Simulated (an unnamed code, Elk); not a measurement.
# Optical response of a layer of TiSeS (model structure)

Wanted: the polarisability per area and the absorbance of a TiSeS (model structure) sheet. The cell was made here by substitution or stacking, whether or not such a phase is known. The cell is first relaxed with the unnamed code.

Program: Elk 11.2.3 (patched build). Level of theory: DFT, PBE, all-electron APW+lo, Dirac cores, scalar-relativistic bands, independent-particle optical response without local fields. Results are calculated unless marked as measured.

Most raw output is cut from this account.

**1. The structure**

The cell holds 3 atoms: 1 Se, 1 Ti and 1 S. Cell: a = 3.551 Å, b = 3.551 Å, c = 29.611 Å, α = 90.0°, β = 90.0°, γ = 120.0°. The S of the upper face replaced by Se in a single layer of TiS2. Vacuum lies along c. The height across the vacuum is the one that the program set for its solve, not the one typed.

**2. Relaxation**

Spectra hang on bond lengths, so the cell is first brought to its minimum.

This step: DFT, PBE, plane-wave PAW, default files, scalar-relativistic, relaxation (unnamed code).

The input, input.yaml:

```yaml
crystal:
  lattice:
    - [3.5507349665, 2.9e-09, 0.0]
    - [-1.7753674857, 3.0750266816, 0.0]
    - [0.0, 0.0, 18.80316428]
  atoms:
    - { symbol: Se, position: [0.6666666667, 0.3333333333, 0.57725939] }
    - { symbol: Ti, position: [0.0, 0.0, 0.50009571] }
    - { symbol: S, position: [0.3333333333, 0.6666666667, 0.42274061] }
  periodic: [true, true, false]
kpoints:
  mp_grid: { grid: [7, 7, 1] }
scf:
  occupations: { method: fermi_dirac, width: 0.05 }
hamiltonian:
  xc: pbe
output:
  forces: true
  stress: true
relax:
  f_tol: 0.02
  max_steps: 50
  cell: {}
```

Launch:

```sh
dft run input.yaml --threads 4 --pin off --max-ram 8192MiB --backend cpu --events-out ev --progress --plain --runs-dir out
```

The job ended after 8.6 s (4 threads of Arm Neoverse V1, shared host; peak memory 0.56 GiB).

With the open boundary the program solves in a cell lengthened to 29.6 Å along the normal; volumes below are of that cell.

Relaxation path:

```
step  energy less that of the first step (eV)  largest force component (eV/Å)  volume (Å³)
   1                                   0.0000                          1.7816       323.31
   2                                  -0.1607                          0.3001       312.36
   3                                  -0.1638                          0.2812       308.89
   4                                  -0.1681                          0.0238       308.78
   5                                  -0.1682                          0.0046       308.59
  6*                                  -0.1680                          0.0047       308.59
```

Relaxation steps marked * repeat the geometry before them on a plane-wave basis chosen anew for their cell, so energy and pressure can jump there.

The run keeps the 6 symmetry operations that it works with, so distortions that break them were not tested.

```
cell as run  before  after  change
      a (Å)   3.551  3.469  -2.3 %
      b (Å)   3.551  3.469  -2.3 %
```

The atoms that moved most (Å, along periodic axes as changes of fractional coordinates times the final cell, across vacuum about the mean position):

```
atom     dx     dy      dz  length
 Ti2  0.000  0.000  -0.097   0.097
 Se1  0.000  0.000   0.083   0.083
  S3  0.000  0.000   0.014   0.014
```

Final coordinates:

```xyz
3
Lattice="3.4690 0.0000 0.0000 -1.7345 3.0042 0.0000 0.0000 0.0000 29.6109" Properties=species:S:1:pos:R:3
Se    1.7345    1.0014   10.9374
Ti    0.0000    0.0000    9.3060
S     0.0000    2.0028    7.9632
```

The relaxation ends with a largest force component of 0.0047 eV/Å.

**3. Ground state**

The self-consistent density comes first; it also tells whether there is a gap, which decides the occupations and the need for a Drude term.

This step: DFT, PBE, all-electron APW+lo, Dirac cores, scalar-relativistic bands, ground state (Elk 11.2.3 (patched build)).

The cell differs from the one that the last finished run ended in (c 29.611 → 18.803 Å).

The input, elk.in:

```
tasks
  0
  120

xctype
  20

nempty
  30

lorbcnd
  .true.

rgkmax
  7.0

swidth
  0.0018375

maxscl
  100

epsengy
  1e-05

sppath
  './'

avec
  6.555407007397 0.000000005319 0.000000000000
  -3.277703508304 5.677148997893 0.000000000000
  0.000000000000 0.000000000000 35.532830765546

atoms
  3
  'Se.in'
  1
  0.666666666667 0.333333333333 0.579086753200   0.000 0.000 0.000
  'Ti.in'
  1
  0.000000000000 1.000000000000 0.492326799700   0.000 0.000 0.000
  'S.in'
  1
  0.333333333333 0.666666666667 0.420913246800   0.000 0.000 0.000

ngridk
  19 19 1
```

Launch:

```sh
OMP_NUM_THREADS=4 elk
```

This step gave:

* total energy: -3683 Ha
* Fermi energy: -2.051 eV
* DOS at the Fermi level: 0.7535 states/eV/cell

There are states at the Fermi level within the smearing, so the occupations stay smeared and the carriers get a Drude term.

**4. Independent particles**

The spectrum is a sum over vertical transitions between filled and empty bands at the fixed density, so many empty bands are needed.

This step: DFT, PBE, all-electron APW+lo, Dirac cores, scalar-relativistic bands, independent-particle optical response without local fields (Elk 11.2.3 (patched build)).

Changes to elk.in since step 3:

```diff
@@ -1,4 +1,10 @@
 tasks
-  0
-  120
+  121
+
+optcomp
+  1 1
+  3 3
+
+intraband
+  .true.
 
@@ -17,9 +23,7 @@
 swidth
-  0.0018375
+  0.0036749
 
-maxscl
-  100
-
-epsengy
-  1e-05
+wplot
+  400 100 0
+  0.0 0.55124
```

Launch:

```sh
OMP_NUM_THREADS=4 elk
```

This step gave:

```
strongest absorbance peak : 10.09 eV
peak absorbance           : 14.61 %
```

The absorbance of the free sheet, E ∥ x by photon energy; read off at these points:

photon energy (eV), absorbance of the free sheet, E ∥ x (%) and a bar from the least value:
```
    0.500        2.5 
    0.750        3.4 ##
    1.000        6.0 #########
    1.200       13.1 ##########################
    1.250       12.6 #########################
    1.500       11.5 ######################
    1.750        4.5 #####
    2.000        4.5 #####
    2.250        4.7 #####
    2.500        6.1 #########
    2.750        6.8 ###########
    3.000        6.1 #########
    3.250        7.6 #############
    3.500        8.5 ###############
    3.750       11.5 ######################
    3.938       13.9 ############################
    4.000       13.2 ##########################
    4.250       12.9 ##########################
    4.500       12.2 ########################
    4.612       13.0 ##########################
    4.750       11.6 #######################
    5.000       10.0 ###################
    5.250        7.7 #############
    5.500        9.3 #################
    5.750        7.3 ############
    6.000        6.1 #########
    6.250        5.0 ######
    6.500        4.6 #####
    6.750        3.5 ##
    7.000        4.0 ####
    7.250        4.7 #####
    7.500        6.6 ##########
    7.750        7.2 ############
    8.000        7.1 ###########
    8.250        6.2 #########
    8.500        8.4 ###############
    8.750        9.5 #################
    9.000       11.1 #####################
    9.250       11.5 ######################
    9.500       10.6 ####################
    9.750       11.3 ######################
   10.000       13.2 ##########################
   10.088       14.6 ##############################
   10.250       13.3 ###########################
   10.500       12.3 ########################
   10.750       11.8 #######################
   11.000       10.2 ###################
   11.250       10.3 ###################
   11.500        9.2 #################
   11.750        9.1 ################
   12.000        9.6 #################
   12.250        9.1 ################
   12.500        9.2 #################
   12.750        7.7 #############
   13.000        7.1 ###########
   13.250        7.0 ###########
   13.500        8.0 ##############
   13.750        8.1 ##############
   14.000        6.4 ##########
   14.250        5.5 #######
   14.500        5.0 ######
   14.750        5.0 ######
```

The Im polarisability per area, E ∥ x has structure finer than the step of the table below, so its rows give means over 0.25 eV, whole bins alone (the curve runs from 0.3 to 15.0 eV). Peaks (eV: height): 0.863: 12.2, 1.200: 19.8, 3.938: 6.48.

Im polarisability per area, E ∥ x against photon energy; means over each step:

photon energy (eV), Im polarisability per area, E ∥ x (Å) and a bar:
```
     0.50        7.8 #############
     0.75        8.2 ##############
     1.00       11.6 ####################
     1.25       16.7 ##############################
     1.50       11.9 #####################
     1.75        4.7 ########
     2.00        3.6 ######
     2.25        3.5 ######
     2.50        3.9 ######
     2.75        4.0 ######
     3.00        3.5 #####
     3.25        4.0 ######
     3.50        4.2 #######
     3.75        5.4 #########
     4.00        5.9 ##########
     4.25        5.4 #########
     4.50        5.0 ########
     4.75        4.5 #######
     5.00        3.5 #####
     5.25        2.5 ####
     5.50        2.8 ####
     5.75        2.2 ###
     6.00        1.7 ##
     6.25        1.3 #
     6.50        1.1 #
     6.75        0.9 #
     7.00        0.9 #
     7.25        1.1 #
     7.50        1.4 ##
     7.75        1.6 ##
     8.00        1.4 ##
     8.25        1.3 #
     8.50        1.7 ##
     8.75        1.9 ###
     9.00        2.1 ###
     9.25        2.1 ###
     9.50        2.0 ###
     9.75        2.0 ###
    10.00        2.4 ###
    10.25        2.4 ###
    10.50        2.2 ###
    10.75        1.9 ###
    11.00        1.6 ##
    11.25        1.6 ##
    11.50        1.4 ##
    11.75        1.4 #
    12.00        1.4 ##
    12.25        1.3 #
    12.50        1.3 #
    12.75        1.1 #
    13.00        0.9 #
    13.25        0.9 #
    13.50        1.0 #
    13.75        1.0 #
    14.00        0.8 
    14.25        0.6 
    14.50        0.6 
    14.75        0.6
```

Table of Re polarisability per area, E ∥ x by photon energy:

```
photon energy (eV)  Re polarisability per area, E ∥ x (Å)
               0.5                                  0.369
               1.0                                   8.49
               1.5                                  -3.15
               2.0                                -0.0269
               2.5                                   1.69
               3.0                                   1.39
               3.5                                   1.90
               4.0                               -0.00607
               4.5                                 -0.647
               5.0                                  -2.21
               5.5                                  -1.28
               6.0                                  -1.45
               6.5                                 -0.788
               7.0                                 -0.116
               7.5                                  0.409
               8.0                                 0.0558
               8.5                                  0.578
               9.0                                  0.183
               9.5                                 -0.183
              10.0                                 0.0149
              10.5                                  -1.04
              11.0                                  -1.08
              11.5                                  -1.00
              12.0                                 -0.902
              12.5                                  -1.18
              13.0                                  -1.07
              13.5                                 -0.992
              14.0                                  -1.21
              14.5                                  -1.01
```

**5. What came out**

```yaml
strongest_absorbance_peak: 10.1 eV
peak_absorbance: 14.6 %
```

What this shows: At this level (PBE, independent particles) the TiSeS sheet is metallic or nearly so and absorbs 4.7 % of green light at normal incidence. In the base run the highest peak of the absorbance, the carriers’ rise at the lowest energies apart, is 14.6 % of normally incident light, at 10.09 eV (E ∥ x, up to 15 eV). The carriers' damping of 0.1 eV is typed, not computed; it shapes the response at the lowest energies. The run has no spin polarisation; magnetic order or correlation, untested here, could change the spectrum. The sum runs over mesh points, so small or evenly spaced maxima can still be ripples of the mesh. In the base run the cell is 18.8 Å high, and the in-plane polarisability is (ε − 1) times that height over 4π; a run in another cell uses its own height. Besides steps told in other documents, this task had 1 step that ran out of time; those not told in a step above aren't shown.

[Machine, clock and banner lines and Python warnings are left out of the logs.]

[Logs are printed without paths, hosts, clocks, repeated set-up lines and the standing remarks that a program may print on its own settings, such as how far it seeks lower states.]

[Hosts, paths, dates, database ids (printed as entryN), source tags and the programs' standing remarks are cut or masked in the printed files.]
